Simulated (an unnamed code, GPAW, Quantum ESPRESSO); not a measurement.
# Bands by layer and vacuum level of monolayer ZnBr2, part 3 of 8

How far below the vacuum do the levels of monolayer ZnBr2 lie, and where along the normal do they sit?

unnamed code, Quantum ESPRESSO 7.5 and GPAW 26.7.0; DFT, PBEsol, plane-wave PAW, default files, scalar-relativistic (the session's first sound run).

So far, gap on the k-mesh (eV): step 3 (relaxing the atoms) 3.46; step 4 (bands by layer) 3.45.

### 5. The same cell in Quantum ESPRESSO

This step: DFT, PBEsol, plane waves, ultrasoft GBRV pseudopotentials, scalar-relativistic (Quantum ESPRESSO 7.5).

The main run's cell is run in Quantum ESPRESSO, with other potentials, to see which digits hang on the program.

Input file scf.in:

```
&control
  calculation = 'scf'
  prefix = 'pes'
  outdir = './tmp'
  pseudo_dir = './pp'
  tprnfor = .true.
/
&system
  ibrav = 0
  nat = 3
  ntyp = 2
  ecutwfc = 40.0
  ecutrho = 200.0
  occupations = 'smearing'
  nbnd = 25
  smearing = 'fd'
  degauss = 0.00147
/
&electrons
  conv_thr = 3e-09
  mixing_beta = 0.3
  electron_maxstep = 120
  mixing_mode = 'local-TF'
/
ATOMIC_SPECIES
Br 79.9040 br_pbesol_v1.4.uspp.F.UPF
Zn 65.3800 zn_pbesol_v1.uspp.F.UPF
CELL_PARAMETERS angstrom
 3.667229857 0.261987758 -0.000000000
 1.604091169 3.308187409 -0.000000000
 -0.000000000 -0.000000000 17.899153723
ATOMIC_POSITIONS crystal
Br 0.470331233 0.470331233 0.582605985
Zn 0.803720613 0.803720613 0.500000000
Br 0.137109993 0.137109993 0.417394015
K_POINTS automatic
12 12 1 0 0 0
```

Command:

```
OMP_NUM_THREADS=1 mpirun -n 8 pw.x -nk 8 -in scf.in > scf.out
```

Log:

```text
Program PWSCF v.7.5 starts

     This program is part of the open-source Quantum ESPRESSO suite
     for quantum simulation of materials; please cite
         "P. Giannozzi et al., J. Phys.:Condens. Matter 21 395502 (2009);
         "P. Giannozzi et al., J. Phys.:Condens. Matter 29 465901 (2017);
         "P. Giannozzi et al., J. Chem. Phys. 152 154105 (2020);
          URL
     in publications or presentations arising from this work. More details at

     Parallel version (MPI & OpenMP), running on       8 processor cores
     Number of MPI processes:                 8
     Threads/MPI process:                     1

     MPI processes distributed on     1 nodes
     5850 MiB available memory on the printing compute node when the environment starts

     Current dimensions of program PWSCF are:
     Max number of different atomic species (ntypx) = 10
     Max number of k-points (npk) =  40000
     Max angular momentum in pseudopotentials (lmaxx) =  4

     K-points division:     npool     =       8
     Subspace diagonalization in iterative solution of the eigenvalue problem:
     a serial algorithm will be used

     G-vector sticks info
     --------------------
     sticks:   dense  smooth     PW     G-vecs:    dense   smooth      PW
     Sum         673     517    163                67713    48141    8687

     Using Slab Decomposition

     bravais-lattice index     =            0
     lattice parameter (alat)  =       6.9477  a.u.
     unit-cell volume          =    1414.6418 (a.u.)^3
     number of atoms/cell      =            3
     number of atomic types    =            2
     number of electrons       =        34.00
     number of Kohn-Sham states=           25
     kinetic-energy cutoff     =      40.0000  Ry
     charge density cutoff     =     200.0000  Ry
     scf convergence threshold =      3.0E-09
     mixing beta               =       0.3000
     number of iterations used =            8  local-TF  mixing
     Exchange-correlation= SLA  PW   PSX  PSC
                           (   1   4  10   8   0   0   0)

     celldm(1)=   6.947722  celldm(2)=   0.000000  celldm(3)=   0.000000
     celldm(4)=   0.000000  celldm(5)=   0.000000  celldm(6)=   0.000000

     crystal axes: (cart. coord. in units of alat)
               a(1) = (   0.997458   0.071259  -0.000000 )
               a(2) = (   0.436300   0.899801  -0.000000 )
               a(3) = (  -0.000000  -0.000000   4.868430 )

     reciprocal axes: (cart. coord. in units 2 pi/alat)
               b(1) = (  1.038523 -0.503565  0.000000 )
               b(2) = ( -0.082245  1.151236  0.000000 )
               b(3) = (  0.000000  0.000000  0.205405 )

     PseudoPot. # 1 for Br read from file:
     ./pp/br_pbesol_v1.4.uspp.F.UPF
     Pseudo is Ultrasoft + core correction, Zval =  7.0
     Generated by new atomic code, or converted to UPF format
     Using radial grid of  879 points,  6 beta functions with:
                l(1) =   0
                l(2) =   0
                l(3) =   1
                l(4) =   1
                l(5) =   2
                l(6) =   2
     Q(r) pseudized with  8 coefficients,  rinner =    1.200   1.200   1.200
                                                       1.200   1.200

     PseudoPot. # 2 for Zn read from file:
     ./pp/zn_pbesol_v1.uspp.F.UPF
     Pseudo is Ultrasoft, Zval = 20.0
     Generated by new atomic code, or converted to UPF format
     Using radial grid of  943 points,  6 beta functions with:
                l(1) =   0
                l(2) =   0
                l(3) =   1
                l(4) =   1
                l(5) =   2
                l(6) =   2
     Q(r) pseudized with  8 coefficients,  rinner =    1.100   1.100   1.100
                                                       1.100   1.100

     atomic species   valence    mass     pseudopotential
     Br                7.00    79.90400     Br( 1.00)
     Zn               20.00    65.38000     Zn( 1.00)

     No symmetry found

   Cartesian axes

     site n.     atom                  positions (alat units)
         1        Br     tau(   1) = (   0.6743412   0.4567197   2.8363764  )
         2        Zn     tau(   2) = (   1.1523410   0.7804607   2.4342150  )
         3        Br     tau(   3) = (   0.1965826   0.1331420   2.0320535  )

     number of k points=    74  Fermi-Dirac smearing, width (Ry)=  0.0015
                       cart. coord. in units 2pi/alat
        k(    1) = (   0.0000000   0.0000000   0.0000000), wk =   0.0138889
        k(    2) = (  -0.0068537   0.0959363   0.0000000), wk =   0.0277778
        k(    3) = (  -0.0137074   0.1918726   0.0000000), wk =   0.0277778
        k(    4) = (  -0.0205611   0.2878090   0.0000000), wk =   0.0277778
        k(    5) = (  -0.0274149   0.3837453   0.0000000), wk =   0.0277778
        k(    6) = (  -0.0342686   0.4796816   0.0000000), wk =   0.0277778
        k(    7) = (   0.0411223  -0.5756179   0.0000000), wk =   0.0138889
        k(    8) = (   0.0865436  -0.0419637   0.0000000), wk =   0.0277778
        k(    9) = (   0.0796899   0.0539726   0.0000000), wk =   0.0277778
        k(   10) = (   0.0728362   0.1499089   0.0000000), wk =   0.0277778
        k(   11) = (   0.0659825   0.2458452   0.0000000), wk =   0.0277778
        k(   12) = (   0.0591288   0.3417816   0.0000000), wk =   0.0277778
        k(   13) = (   0.0522750   0.4377179   0.0000000), wk =   0.0277778
        k(   14) = (   0.1276659  -0.6175816   0.0000000), wk =   0.0277778
        k(   15) = (   0.1208122  -0.5216453   0.0000000), wk =   0.0277778
        k(   16) = (   0.1139585  -0.4257090   0.0000000), wk =   0.0277778
[...]
k(   67) = (   0.4395718  -0.3057549   0.0000000), wk =   0.0277778
        k(   68) = (  -0.5192617   0.2517823   0.0000000), wk =   0.0138889
        k(   69) = (  -0.5261154   0.3477186   0.0000000), wk =   0.0277778
        k(   70) = (  -0.5329691   0.4436550   0.0000000), wk =   0.0277778
        k(   71) = (  -0.5398228   0.5395913   0.0000000), wk =   0.0277778
        k(   72) = (  -0.5466765   0.6355276   0.0000000), wk =   0.0277778
        k(   73) = (  -0.5535303   0.7314639   0.0000000), wk =   0.0277778
        k(   74) = (  -0.4781394  -0.3238356   0.0000000), wk =   0.0138889

     Dense  grid:    67713 G-vectors     FFT dimensions: (  32,  32, 160)

     Smooth grid:    48141 G-vectors     FFT dimensions: (  27,  27, 144)

     Initial potential from superposition of free atoms

[...]
5.7970

          k =-0.0137 0.1919 0.0000 (  5984 PWs)   bands (ev):

  -126.9289 -81.2744 -81.2743 -81.2659 -17.2402 -16.6101  -8.5706  -8.5416
    -8.4609  -8.2825  -8.2543  -6.7500  -4.4784  -3.8327  -3.7712  -3.6738
    -2.9315   1.5749   3.2748   3.8438   4.0496   4.4432   5.4027   5.5710
     5.9454

          k =-0.0206 0.2878 0.0000 (  6026 PWs)   bands (ev):

  -126.9289 -81.2744 -81.2743 -81.2659 -17.0471 -16.5263  -8.5543  -8.5214
    -8.3774  -8.3284  -8.2429  -6.8481  -5.2878  -4.4057  -4.0105  -3.6701
    -3.0000   1.5358   3.2741   4.3051   4.4643   5.0894   5.6783   5.8546
     6.1771

          k =-0.0274 0.3837 0.0000 (  6032 PWs)   bands (ev):

  -126.9289 -81.2744 -81.2743 -81.2659 -16.8282 -16.4505  -8.5362  -8.5141
    -8.4058  -8.2876  -8.2142  -7.0373  -5.9592  -4.7521  -4.3110  -3.5503
    -3.0796   1.0780   3.3681   4.5754   4.9826   5.5465   5.8339   5.9309
     6.1301

          k =-0.0343 0.4797 0.0000 (  6054 PWs)   bands (ev):

  -126.9289 -81.2745 -81.2744 -81.2659 -16.6341 -16.4156  -8.6076  -8.5164
[...]
6.8611

          k = 0.0411-0.5756 0.0000 (  6026 PWs)   bands (ev):

[...]
7.1979

          k = 0.0865-0.0420 0.0000 (  5980 PWs)   bands (ev):

[...]
5.7970

          k = 0.0797 0.0540 0.0000 (  5984 PWs)   bands (ev):

[...]
5.7970

          k = 0.0728 0.1499 0.0000 (  6007 PWs)   bands (ev):

[...]
5.9574

          k = 0.0660 0.2458 0.0000 (  6031 PWs)   bands (ev):

[...]
6.2708

          k = 0.0591 0.3418 0.0000 (  6047 PWs)   bands (ev):

[...]
6.0699

          k = 0.0523 0.4377 0.0000 (  6052 PWs)   bands (ev):

[...]
6.5146

          k = 0.1277-0.6176 0.0000 (  6047 PWs)   bands (ev):

[...]
7.3888

          k = 0.1208-0.5216 0.0000 (  6053 PWs)   bands (ev):

[...]
7.3884

          k = 0.1140-0.4257 0.0000 (  6052 PWs)   bands (ev):

[...]
6.5139

          k = 0.1071-0.3298 0.0000 (  6047 PWs)   bands (ev):

[...]
k = 0.1003-0.2338 0.0000 (  6029 PWs)   bands (ev):

[...]
k = 0.0934-0.1379 0.0000 (  6009 PWs)   bands (ev):

[...]
k = 0.1731-0.0839 0.0000 (  5984 PWs)   bands (ev):

[...]
k = 0.1662 0.0120 0.0000 (  6007 PWs)   bands (ev):

[...]
k = 0.1594 0.1079 0.0000 (  5980 PWs)   bands (ev):

[...]
k = 0.1525 0.2039 0.0000 (  6031 PWs)   bands (ev):

[...]
k = 0.1457 0.2998 0.0000 (  6055 PWs)   bands (ev):

[...]
k = 0.1388 0.3958 0.0000 (  6061 PWs)   bands (ev):

[...]
k = 0.2142-0.6595 0.0000 (  6075 PWs)   bands (ev):

[...]
k = 0.2074-0.5636 0.0000 (  6061 PWs)   bands (ev):

[...]
k = 0.2005-0.4677 0.0000 (  6068 PWs)   bands (ev):

[...]
k = 0.1936-0.3717 0.0000 (  6063 PWs)   bands (ev):

[...]
k = 0.1868-0.2758 0.0000 (  6055 PWs)   bands (ev):

[...]
k = 0.1799-0.1799 0.0000 (  6029 PWs)   bands (ev):

[...]
k = 0.2596-0.1259 0.0000 (  6026 PWs)   bands (ev):

[...]
k = 0.2459 0.0660 0.0000 (  6031 PWs)   bands (ev):

[...]
k = 0.2391 0.1619 0.0000 (  6030 PWs)   bands (ev):

[...]
k = 0.2322 0.2579 0.0000 (  6049 PWs)   bands (ev):

[...]
k = 0.2254 0.3538 0.0000 (  6063 PWs)   bands (ev):

[...]
k = 0.3325 0.0240 0.0000 (  6055 PWs)   bands (ev):

[...]
k = 0.3256 0.1200 0.0000 (  6049 PWs)   bands (ev):

[...]
k = 0.3188 0.2159 0.0000 (  6032 PWs)   bands (ev):

[...]
k = 0.3119 0.3118 0.0000 (  6054 PWs)   bands (ev):

[...]
k = 0.4259-0.1139 0.0000 (  6052 PWs)   bands (ev):

[...]
k = 0.4190-0.0179 0.0000 (  6061 PWs)   bands (ev):

[...]
k = 0.4122 0.0780 0.0000 (  6063 PWs)   bands (ev):

[...]
k = 0.4053 0.1739 0.0000 (  6054 PWs)   bands (ev):

[...]
k = 0.3984 0.2699 0.0000 (  6056 PWs)   bands (ev):

[...]
k = 0.4738-0.7854 0.0000 (  6045 PWs)   bands (ev):

[...]
k = 0.4670-0.6895 0.0000 (  6059 PWs)   bands (ev):

[...]
k = 0.4601-0.5936 0.0000 (  6055 PWs)   bands (ev):

[...]
k = 0.4533-0.4976 0.0000 (  6054 PWs)   bands (ev):

[...]
k = 0.4464-0.4017 0.0000 (  6061 PWs)   bands (ev):

[...]
k = 0.4396-0.3058 0.0000 (  6053 PWs)   bands (ev):

[...]
7.3887

          k =-0.5193 0.2518 0.0000 (  6026 PWs)   bands (ev):

[...]
7.1981

          k =-0.5261 0.3477 0.0000 (  6047 PWs)   bands (ev):

[...]
7.3891

          k =-0.5330 0.4437 0.0000 (  6075 PWs)   bands (ev):

[...]
7.0755

          k =-0.5398 0.5396 0.0000 (  6069 PWs)   bands (ev):

[...]
6.8943

          k =-0.5467 0.6355 0.0000 (  6073 PWs)   bands (ev):

[...]
-8.3727  -8.2545  -8.2118  -7.2063  -6.2421  -5.2549  -4.7803  -3.7285
    -3.3795   1.2335   4.1592   4.7962   5.5501   5.6177   6.2250   6.8054
     7.0780

          k =-0.5535 0.7315 0.0000 (  6045 PWs)   bands (ev):

  -126.9289 -81.2745 -81.2743 -81.2659 -16.5511 -16.4099  -8.6220  -8.5173
    -8.3913  -8.1971  -8.1792  -7.2400  -6.5260  -4.8573  -4.7613  -3.4758
    -3.3178   0.7726   3.5976   4.7942   5.0663   5.5607   6.4641   7.0201
     7.3927

          k =-0.4781-0.3238 0.0000 (  6030 PWs)   bands (ev):

  -126.9289 -81.2745 -81.2743 -81.2659 -16.5365 -16.4232  -8.6649  -8.5191
    -8.3949  -8.1700  -8.1681  -7.2536  -6.6419  -4.8133  -4.5979  -3.4822
    -3.1667   0.5434   3.2982   4.6929   4.8806   5.8578   6.8917   6.9238
     7.2016

     the Fermi energy is    -0.6965 ev

!    total energy              =    -542.44189899 Ry
     estimated scf accuracy    <          7.3E-11 Ry
     smearing contrib. (-TS)   =       0.00000000 Ry
     internal energy E=F+TS    =    -542.44189899 Ry

     The total energy is F=E-TS. E is the sum of the following terms:
     one-electron contribution =   -1684.90460615 Ry
     hartree contribution      =     842.67127458 Ry
     xc contribution           =     -81.15832350 Ry
     ewald contribution        =     380.94975608 Ry

     convergence has been achieved in  15 iterations

     negative rho (up, down):  4.381E-04 0.000E+00

     Forces acting on atoms (cartesian axes, Ry/au):

     atom    1 type  1   force =     0.00003088    0.00002115    0.00197969
     atom    2 type  2   force =     0.00000081    0.00000032   -0.00000020
     atom    3 type  1   force =    -0.00003168   -0.00002147   -0.00197949

     Total force =     0.002800     Total SCF correction =     0.000005

     XML data file, charge density, pseudopotentials, collected wavefunctions

     Called by init_run:

     Called by electrons:

     Called by c_bands:

     Called by *egterg:

     Called by h_psi:

     General routines

     Parallel routines

=------------------------------------------------------------------------------=
   JOB DONE.
=------------------------------------------------------------------------------=
```

Numbers from this step:

| Quantity | Value |
| --- | --- |
| free energy | -7380.2980 eV |
| Fermi energy | -0.6965 eV |
| gap on the k-mesh | 3.453 eV |

### 6. Quantum ESPRESSO: planar potential

pp.x writes the bare plus Hartree potential and average.x takes its planar mean, whose flat part in the vacuum is the vacuum level.

Input file pp.in:

```
&inputpp
  prefix = 'pes'
  outdir = './tmp'
  filplot = 'v.dat'
  plot_num = 11
/
```

Input file average.in:

```
1
v.dat
1.0
400
3
3.779
```

Command:

```
OMP_NUM_THREADS=1 pp.x -in pp.in > pp.out
OMP_NUM_THREADS=1 average.x < average.in > average.out
```

Log:

```text
[banner, memory and clock lines left out]
Program POST-PROC v.7.5 starts

          URL

     ./tmp/pes.save/

     IMPORTANT: XC functional enforced from input :
     Exchange-correlation= PBESOL
                           (   1   4  10   8   0   0   0)
     Any further DFT definition will be discarded
     Please, verify this is what you really want

     G-vector sticks info

     negative rho (up, down):  4.381E-04 0.000E+00

     Calling punch_plot, plot_num =  11
     Writing data to file  v.dat
     Message from routine chdens:
     namelist plot not found or invalid, exiting
```

Numbers from this step:

* ionisation potential, upper face: 6.874 eV
* upper vacuum level less the lowest empty level (Kohn–Sham affinity): 3.421 eV
* ionisation potential, lower face: 6.874 eV

From the valence-band maximum. Table of planar mean, electrostatic potential by z:

| z (Å) | planar mean, electrostatic potential (eV) |
| --- | --- |
| 0.0 | 6.87 |
| 0.5 | 6.87 |
| 1.0 | 6.87 |
| 1.5 | 6.87 |
| 2.0 | 6.87 |
| 2.5 | 6.87 |
| 3.0 | 6.87 |
| 3.5 | 6.87 |
| 4.0 | 6.87 |
| 4.5 | 6.87 |
| 5.0 | 6.86 |
| 5.5 | 6.79 |
| 6.0 | 6.44 |
| 6.5 | 4.70 |
| 7.0 | 1.18 |
| 7.5 | 8.90 |
| 8.0 | -1.58 |
| 8.5 | -2.90 |
| 9.0 | -5.00 |
| 9.5 | -2.21 |
| 10.0 | 0.146 |
| 10.5 | 8.78 |
| 11.0 | 0.637 |
| 11.5 | 5.31 |
| 12.0 | 6.56 |
| 12.5 | 6.81 |
| 13.0 | 6.86 |
| 13.5 | 6.87 |
| 14.0 | 6.87 |
| 14.5 | 6.87 |
| 15.0 | 6.87 |
| 15.5 | 6.87 |
| 16.0 | 6.87 |
| 16.5 | 6.87 |
| 17.0 | 6.87 |
| 17.5 | 6.87 |

[end of part 3 of 8]

[Logs are printed without paths, hosts, clocks, repeated set-up lines and the standing remarks that a program may print on its own settings, such as how far it seeks lower states.]

[Hosts, paths, dates, database ids (printed as entryN), source tags and the programs' standing remarks are cut or masked in the printed files.]

[Maps of the electrostatic potential energy from the unnamed code leave out the sawtooth potential of an applied field or a dipole correction, so their vacuum need not be flat; work functions include it.]
